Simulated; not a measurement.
# CaAl2SiO6 (C2): the host for defect calculations, part 2 of 3

Aim: the runs on the perfect crystal CaAl2SiO6 (C2) that a defect calculation needs first.

Plane-wave PAW DFT, PBEsol; single point of the host's primitive cell on a dense mesh; PAW set soft_1 (the session's first sound run).

So far: Starting point; Primitive cell on a dense mesh; Self-consistent run.

## Step 4: Defect free supercell relaxed from its symmetric sites

This cell, the one that will hold the defects, is built from the relaxed host. Its coarser k-points can move the atoms a little, so it is relaxed from the symmetric sites, as the reference for the test of stability.

This step: plane-wave PAW DFT, PBEsol; relaxation of the defect-free supercell from its symmetric sites; PAW set soft_1.

Input file pristine.symmetric/input.yaml:

```yaml
crystal:
  lattice:
    - [-1.4568410419, 8.6226629668, 5.072811741]
    - [8.1683536812, 0.0, 5.0865348778]
    - [9.6251947232, 8.6226629668, 0.0137231368]
  atoms:
    - { symbol: Ca, position: [0.3440800727, 0.6559199273, 0.3440800727] }
    - { symbol: Ca, position: [0.3440800727, 0.6559199273, 0.8440800727] }
    - { symbol: Ca, position: [0.8440800727, 0.1559199273, 0.3440800727] }
    - { symbol: Ca, position: [0.8440800727, 0.1559199273, 0.8440800727] }
    - { symbol: Ca, position: [0.405961471, 0.094038529, 0.405961471] }
    - { symbol: Ca, position: [0.405961471, 0.094038529, 0.905961471] }
    - { symbol: Ca, position: [0.905961471, 0.594038529, 0.405961471] }
    - { symbol: Ca, position: [0.905961471, 0.594038529, 0.905961471] }
    - { symbol: Al, position: [0.2887516827, 0.6736288073, 0.1114630884] }
    - { symbol: Al, position: [0.2887516827, 0.6736288073, 0.6114630884] }
    - { symbol: Al, position: [0.7887516827, 0.1736288073, 0.1114630884] }
    - { symbol: Al, position: [0.7887516827, 0.1736288073, 0.6114630884] }
    - { symbol: Al, position: [0.1114630884, 0.9261564215, 0.2887516827] }
    - { symbol: Al, position: [0.1114630884, 0.9261564215, 0.7887516827] }
    - { symbol: Al, position: [0.6114630884, 0.4261564215, 0.2887516827] }
    - { symbol: Al, position: [0.6114630884, 0.4261564215, 0.7887516827] }
    - { symbol: Al, position: [0.0443881882, 0.9556118118, 0.0443881882] }
    - { symbol: Al, position: [0.0443881882, 0.9556118118, 0.5443881882] }
    - { symbol: Al, position: [0.5443881882, 0.4556118118, 0.0443881882] }
    - { symbol: Al, position: [0.5443881882, 0.4556118118, 0.5443881882] }
    - { symbol: Al, position: [0.2050984466, 0.2949015534, 0.2050984466] }
    - { symbol: Al, position: [0.2050984466, 0.2949015534, 0.7050984466] }
    - { symbol: Al, position: [0.7050984466, 0.7949015534, 0.2050984466] }
    - { symbol: Al, position: [0.7050984466, 0.7949015534, 0.7050984466] }
    - { symbol: Si, position: [0.4599589922, 0.0730122933, 0.1362963257] }
    - { symbol: Si, position: [0.4599589922, 0.0730122933, 0.6362963257] }
    - { symbol: Si, position: [0.9599589922, 0.5730122933, 0.1362963257] }
    - { symbol: Si, position: [0.9599589922, 0.5730122933, 0.6362963257] }
    - { symbol: Si, position: [0.1362963257, 0.3307323888, 0.4599589922] }
    - { symbol: Si, position: [0.1362963257, 0.3307323888, 0.9599589922] }
    - { symbol: Si, position: [0.6362963257, 0.8307323888, 0.4599589922] }
    - { symbol: Si, position: [0.6362963257, 0.8307323888, 0.9599589922] }
    - { symbol: O, position: [0.3422574727, 0.5211107183, 0.0742250028] }
    - { symbol: O, position: [0.3422574727, 0.5211107183, 0.5742250028] }
    - { symbol: O, position: [0.8422574727, 0.0211107183, 0.0742250028] }
    - { symbol: O, position: [0.8422574727, 0.0211107183, 0.5742250028] }
    - { symbol: O, position: [0.2156302387, 0.8593990436, 0.0126315867] }
    - { symbol: O, position: [0.2156302387, 0.8593990436, 0.5126315867] }
    - { symbol: O, position: [0.7156302387, 0.3593990436, 0.0126315867] }
    - { symbol: O, position: [0.7156302387, 0.3593990436, 0.5126315867] }
    - { symbol: O, position: [0.1753253178, 0.5485496223, 0.3095435598] }
    - { symbol: O, position: [0.1753253178, 0.5485496223, 0.8095435598] }
    - { symbol: O, position: [0.6753253178, 0.0485496223, 0.3095435598] }
    - { symbol: O, position: [0.6753253178, 0.0485496223, 0.8095435598] }
    - { symbol: O, position: [0.0742250028, 0.0624068063, 0.3422574727] }
    - { symbol: O, position: [0.0742250028, 0.0624068063, 0.8422574727] }
    - { symbol: O, position: [0.5742250028, 0.5624068063, 0.3422574727] }
    - { symbol: O, position: [0.5742250028, 0.5624068063, 0.8422574727] }
    - { symbol: O, position: [0.0126315867, 0.912339131, 0.2156302387] }
    - { symbol: O, position: [0.0126315867, 0.912339131, 0.7156302387] }
    - { symbol: O, position: [0.5126315867, 0.412339131, 0.2156302387] }
    - { symbol: O, position: [0.5126315867, 0.412339131, 0.7156302387] }
    - { symbol: O, position: [0.3095435598, 0.9665815001, 0.1753253178] }
    - { symbol: O, position: [0.3095435598, 0.9665815001, 0.6753253178] }
    - { symbol: O, position: [0.8095435598, 0.4665815001, 0.1753253178] }
    - { symbol: O, position: [0.8095435598, 0.4665815001, 0.6753253178] }
    - { symbol: O, position: [0.4062696164, 0.2112439977, 0.1760809497] }
    - { symbol: O, position: [0.4062696164, 0.2112439977, 0.6760809497] }
    - { symbol: O, position: [0.9062696164, 0.7112439977, 0.1760809497] }
    - { symbol: O, position: [0.9062696164, 0.7112439977, 0.6760809497] }
    - { symbol: O, position: [0.0352419702, 0.4085929395, 0.2305128474] }
    - { symbol: O, position: [0.0352419702, 0.4085929395, 0.7305128474] }
    - { symbol: O, position: [0.5352419702, 0.9085929395, 0.2305128474] }
    - { symbol: O, position: [0.5352419702, 0.9085929395, 0.7305128474] }
    - { symbol: O, position: [0.0727859213, 0.6915509471, 0.4534977492] }
    - { symbol: O, position: [0.0727859213, 0.6915509471, 0.9534977492] }
    - { symbol: O, position: [0.5727859213, 0.1915509471, 0.4534977492] }
    - { symbol: O, position: [0.5727859213, 0.1915509471, 0.9534977492] }
    - { symbol: O, position: [0.1760809497, 0.2064054362, 0.4062696164] }
    - { symbol: O, position: [0.1760809497, 0.2064054362, 0.9062696164] }
    - { symbol: O, position: [0.6760809497, 0.7064054362, 0.4062696164] }
    - { symbol: O, position: [0.6760809497, 0.7064054362, 0.9062696164] }
    - { symbol: O, position: [0.2305128474, 0.325652243, 0.0352419702] }
    - { symbol: O, position: [0.2305128474, 0.325652243, 0.5352419702] }
    - { symbol: O, position: [0.7305128474, 0.825652243, 0.0352419702] }
    - { symbol: O, position: [0.7305128474, 0.825652243, 0.5352419702] }
    - { symbol: O, position: [0.4534977492, 0.7821653824, 0.0727859213] }
    - { symbol: O, position: [0.4534977492, 0.7821653824, 0.5727859213] }
    - { symbol: O, position: [0.9534977492, 0.2821653824, 0.0727859213] }
    - { symbol: O, position: [0.9534977492, 0.2821653824, 0.5727859213] }
basis:
  ecutwfc: 420
  xc_grid: 2
hamiltonian:
  xc: pbesol
  pseudopotentials: { kind: paw, paw: { folder: soft_1 }, xc_functional: pbe }
kpoints:
  mp_grid: { grid: [1, 1, 1], shift: [0.25, 0.25, 0.25] }
scf:
  occupations: { method: fermi_dirac, width: 0.01 }
  max_iter: 80
output:
  forces: true
relax:
  f_tol: 0.01
  max_steps: 60
  escape_saddle: false
checkpoint:
  write: "../pristine.symmetric.run"
  compress: false
  write_wavefunctions: false
  write_every: 100000
```

The run is started by

```sh
$ dft run input.yaml --threads 4 --pin off --max-ram 7536MiB --backend cpu --events-out ev --progress --plain --runs-dir out
```

Numbers of over 12 decimals in the logs are rounded to 6 here.

What it wrote:

```text
[... repeated set-up lines and file paths are left out, and long positions are rounded to six places ...]
[...]
Crystal: 80 atoms, lattice volume = 842.379 Å³
Basis set: ecut = 420 eV, 16435 PW (Γ), exchange–correlation on 144×144×180 points (8 copies of the dense FFT grid, shifted against one another)
Bands: 304, of which v1, the nominal top of the filled ones, is band 224 counted from 1 (223 counted from 0)
Symmetry: 4 space group operations
k-points: 1
[...]
SCF iter   1: F=—  HF=-54794.805700 eV  |F-HF|=—  |Δ(HF+E_count)|=         —  Δρ=9.18e-2  dr2=1.04e2  ethr=3.10e-3  ⟨swp⟩=7.0  Hψ=1447  notcnv=0  defer=53
[...]
SCF iter   9: F=-54759.168042 eV  HF=-54759.168041 eV  |F-HF|=4.96e-7  |Δ(HF+E_count)|=   1.31e-5  Δρ=1.70e-5  dr2=1.76e-6  ethr=5.58e-10  ⟨swp⟩=3.0  Hψ=1151  notcnv=0
SCF 1 converged in 9 iterations: F = -54759.168042 eV  dr2 = 1.76e-6
[...]
relax step   1: F+E_penalty+E_count = -54759.16804155 eV  Δ(F+E_penalty+E_count) = +0.000e0 eV  max|allowed force component| = 6.729e-3 eV/Å  Δτ_max = 0.0000 Å  (9 SCF iters, dr2 threshold 2.50e-6 eV, accepted)
[...]
iter 1 solved again at ethr=3.92e-10 eV; its pass at ethr=3.10e-3 eV (dr2=1.76e-6 eV) is discarded
[...]
SCF iter   4: F=-54759.168042 eV  HF=-54759.168042 eV  |F-HF|=5.68e-10  |Δ(HF+E_count)|=  9.46e-11  Δρ=9.02e-7  dr2=6.33e-9  ethr=2.23e-11  ⟨swp⟩=4.0  Hψ=861  notcnv=0
SCF 2 converged in 4 iterations: F = -54759.168042 eV  dr2 = 6.33e-9
relax step   2: F+E_penalty+E_count = -54759.16804187 eV  Δ(F+E_penalty+E_count) = -3.193e-7 eV  max|allowed force component| = 6.675e-3 eV/Å  Δτ_max = 0.0000 Å  (4 SCF iters, accepted)
SCF converged after 4 iterations
Free energy (F): -54759.168042 eV
[...]
Internal energy: -54759.168042 eV  (E = F + TS)
E sigma→0 (E₀):  -54759.168042 eV
Fermi energy:    9.158098 eV
[...]
--- Forces (eV/Å), atoms counted from 1 ---
  atom   1  Ca     0.00141079     0.00294345    -0.00042684
  atom   2  Ca     0.00141079     0.00294345    -0.00042684
  atom   3  Ca     0.00141079     0.00294345    -0.00042684
  atom   4  Ca     0.00141079     0.00294345    -0.00042684
  atom   5  Ca    -0.00219396    -0.00173712     0.00040122
  atom   6  Ca    -0.00219396    -0.00173712     0.00040122
  atom   7  Ca    -0.00219396    -0.00173712     0.00040122
  atom   8  Ca    -0.00219396    -0.00173712     0.00040122
  atom   9  Al     0.00293828    -0.00154431    -0.00214592
  atom  10  Al     0.00293828    -0.00154431    -0.00214592
  atom  11  Al     0.00293828    -0.00154431    -0.00214592
  atom  12  Al     0.00293828    -0.00154431    -0.00214592
  atom  13  Al    -0.00070483     0.00136537    -0.00038433
  atom  14  Al    -0.00070483     0.00136537    -0.00038433
  atom  15  Al    -0.00070483     0.00136537    -0.00038433
  atom  16  Al    -0.00070483     0.00136537    -0.00038433
  atom  17  Al     0.00094144     0.00021381     0.00008601
  atom  18  Al     0.00094144     0.00021381     0.00008601
  atom  19  Al     0.00094144     0.00021381     0.00008601
  atom  20  Al     0.00094144     0.00021381     0.00008601
  atom  21  Al    -0.00086452    -0.00160712     0.00030916
  atom  22  Al    -0.00086452    -0.00160712     0.00030916
  atom  23  Al    -0.00086452    -0.00160712     0.00030916
  atom  24  Al    -0.00086452    -0.00160712     0.00030916
  atom  25  Si    -0.00448149     0.00287318     0.00139077
  atom  26  Si    -0.00448149     0.00287318     0.00139077
  atom  27  Si    -0.00448149     0.00287318     0.00139077
  atom  28  Si    -0.00448149     0.00287318     0.00139077
  atom  29  Si     0.00349862    -0.00095321     0.00234442
  atom  30  Si     0.00349862    -0.00095321     0.00234442
  atom  31  Si     0.00349862    -0.00095321     0.00234442
  atom  32  Si     0.00349862    -0.00095321     0.00234442
  atom  33  O     -0.00070105    -0.00235575     0.00039544
  atom  34  O     -0.00070105    -0.00235575     0.00039544
  atom  35  O     -0.00070105    -0.00235575     0.00039544
  atom  36  O     -0.00070105    -0.00235575     0.00039544
  atom  37  O     -0.00576649     0.00213177     0.00175145
  atom  38  O     -0.00576649     0.00213177     0.00175145
  atom  39  O     -0.00576649     0.00213177     0.00175145
  atom  40  O     -0.00576649     0.00213177     0.00175145
[...]
atom  69  O     -0.00043010     0.00196126     0.00177324
  atom  70  O     -0.00043010     0.00196126     0.00177324
  atom  71  O     -0.00043010     0.00196126     0.00177324
  atom  72  O     -0.00043010     0.00196126     0.00177324
  atom  73  O     -0.00205308     0.00334169    -0.00308444
  atom  74  O     -0.00205308     0.00334169    -0.00308444
  atom  75  O     -0.00205308     0.00334169    -0.00308444
  atom  76  O     -0.00205308     0.00334169    -0.00308444
  atom  77  O      0.00208225    -0.00034901     0.00323627
  atom  78  O      0.00208225    -0.00034901     0.00323627
  atom  79  O      0.00208225    -0.00034901     0.00323627
  atom  80  O      0.00208225    -0.00034901     0.00323627
  max |Σ_I F_I| component: 7.11e-5 eV/Å
--- Relaxed structure (2 steps of the walk, 2 accepted, 0 SCFs on fresh bases) ---
  F+E_penalty+E_count = -54759.16804187 eV   max|allowed force component| = 6.675e-3 eV/Å
  atoms:
    - { symbol: Ca, position: [0.3440800727, 0.6559199273, 0.344080] }
    - { symbol: Ca, position: [0.3440800727, 0.655920, 0.844080] }
    - { symbol: Ca, position: [0.844080, 0.155920, 0.344080] }
    - { symbol: Ca, position: [0.844080, 0.155920, 0.8440800727] }
    - { symbol: Ca, position: [0.405961471, 0.094039, 0.405961471] }
    - { symbol: Ca, position: [0.405961471, 0.094039, 0.905961] }
    - { symbol: Ca, position: [0.905961, 0.594039, 0.405961471] }
    - { symbol: Ca, position: [0.905961471, 0.594039, 0.905961471] }
    - { symbol: Al, position: [0.2887516827, 0.673629, 0.111463] }
    - { symbol: Al, position: [0.2887516827, 0.673629, 0.611463] }
    - { symbol: Al, position: [0.788752, 0.173629, 0.111463] }
    - { symbol: Al, position: [0.788752, 0.173629, 0.611463] }
    - { symbol: Al, position: [0.111463, 0.926156, 0.288752] }
    - { symbol: Al, position: [0.111463, 0.926156, 0.788752] }
    - { symbol: Al, position: [0.611463, 0.426156, 0.288752] }
    - { symbol: Al, position: [0.611463, 0.426156, 0.788752] }
    - { symbol: Al, position: [0.044388, 0.955612, 0.044388] }
    - { symbol: Al, position: [0.044388, 0.955612, 0.544388] }
    - { symbol: Al, position: [0.5443881882, 0.4556118118, 0.044388] }
    - { symbol: Al, position: [0.544388, 0.4556118118, 0.544388] }
    - { symbol: Al, position: [0.205098, 0.294902, 0.205098] }
    - { symbol: Al, position: [0.205098, 0.294902, 0.705098] }
    - { symbol: Al, position: [0.705098, 0.794902, 0.205098] }
    - { symbol: Al, position: [0.705098, 0.794902, 0.705098] }
    - { symbol: Si, position: [0.4599589922, 0.073012, 0.136296] }
    - { symbol: Si, position: [0.4599589922, 0.073012, 0.6362963257] }
    - { symbol: Si, position: [0.959959, 0.573012, 0.136296] }
    - { symbol: Si, position: [0.9599589922, 0.573012, 0.636296] }
    - { symbol: Si, position: [0.136296, 0.330732, 0.4599589922] }
    - { symbol: Si, position: [0.136296, 0.3307323888, 0.959959] }
    - { symbol: Si, position: [0.636296, 0.830732, 0.459959] }
    - { symbol: Si, position: [0.636296, 0.8307323888, 0.9599589922] }
    - { symbol: O, position: [0.342257, 0.521111, 0.0742250028] }
    - { symbol: O, position: [0.342257, 0.521111, 0.5742250028] }
    - { symbol: O, position: [0.842257, 0.021111, 0.074225] }
    - { symbol: O, position: [0.842257, 0.021111, 0.574225] }
    - { symbol: O, position: [0.215630, 0.859399, 0.012632] }
    - { symbol: O, position: [0.215630, 0.859399, 0.5126315867] }
    - { symbol: O, position: [0.715630, 0.359399, 0.012632] }
    - { symbol: O, position: [0.7156302387, 0.359399, 0.5126315867] }
    - { symbol: O, position: [0.175325, 0.548550, 0.3095435598] }
    - { symbol: O, position: [0.175325, 0.548550, 0.8095435598] }
    - { symbol: O, position: [0.6753253178, 0.048550, 0.309544] }
    - { symbol: O, position: [0.6753253178, 0.048550, 0.8095435598] }
    - { symbol: O, position: [0.0742250028, 0.062407, 0.342257] }
    - { symbol: O, position: [0.074225, 0.062407, 0.842257] }
    - { symbol: O, position: [0.574225, 0.562407, 0.342257] }
    - { symbol: O, position: [0.5742250028, 0.562407, 0.842257] }
    - { symbol: O, position: [0.012632, 0.912339131, 0.215630] }
    - { symbol: O, position: [0.012632, 0.912339131, 0.7156302387] }
    - { symbol: O, position: [0.5126315867, 0.412339, 0.215630] }
    - { symbol: O, position: [0.512632, 0.412339131, 0.715630] }
    - { symbol: O, position: [0.309544, 0.966582, 0.175325] }
    - { symbol: O, position: [0.309544, 0.9665815001, 0.675325] }
    - { symbol: O, position: [0.809544, 0.466582, 0.175325] }
    - { symbol: O, position: [0.809544, 0.466582, 0.675325] }
    - { symbol: O, position: [0.406270, 0.211244, 0.176081] }
    - { symbol: O, position: [0.4062696164, 0.211244, 0.676081] }
    - { symbol: O, position: [0.906270, 0.7112439977, 0.176081] }
    - { symbol: O, position: [0.906270, 0.711244, 0.676081] }
    - { symbol: O, position: [0.0352419702, 0.408593, 0.230513] }
    - { symbol: O, position: [0.035242, 0.408593, 0.730513] }
    - { symbol: O, position: [0.535242, 0.908593, 0.230513] }
    - { symbol: O, position: [0.535242, 0.908593, 0.730513] }
    - { symbol: O, position: [0.072786, 0.691551, 0.453498] }
    - { symbol: O, position: [0.072786, 0.691551, 0.953498] }
    - { symbol: O, position: [0.5727859213, 0.191551, 0.4534977492] }
    - { symbol: O, position: [0.5727859213, 0.191551, 0.953498] }
    - { symbol: O, position: [0.176081, 0.206405, 0.406270] }
    - { symbol: O, position: [0.1760809497, 0.206405, 0.9062696164] }
    - { symbol: O, position: [0.676081, 0.7064054362, 0.406270] }
    - { symbol: O, position: [0.676081, 0.7064054362, 0.9062696164] }
    - { symbol: O, position: [0.230513, 0.325652, 0.035242] }
    - { symbol: O, position: [0.230513, 0.325652, 0.5352419702] }
    - { symbol: O, position: [0.730513, 0.825652, 0.035242] }
    - { symbol: O, position: [0.730513, 0.825652, 0.535242] }
    - { symbol: O, position: [0.453498, 0.782165, 0.072786] }
    - { symbol: O, position: [0.453498, 0.782165, 0.572786] }
    - { symbol: O, position: [0.953498, 0.282165, 0.072786] }
    - { symbol: O, position: [0.953498, 0.282165, 0.5727859213] }
```

It took 40 s on 4 threads of Arm Neoverse N1, shared host; peak memory 1.6 GiB.

Hardly anything moved in the relaxation; the energy changed by under 0.2 meV an atom.

[end of part 2 of 3]

[Logs are printed without paths, hosts, clocks, repeated set-up lines and the standing remarks that a program may print on its own settings, such as how far it seeks lower states.]

[Hosts, paths, dates, database ids (printed as entryN), source tags and the programs' standing remarks are cut or masked in the printed files.]

[Runs of the host that timed out are not shown.]

[For some hosts the program warned that the k-mesh of the response run may be too coarse for force constants and the static dielectric constant; such warnings are not always shown.]
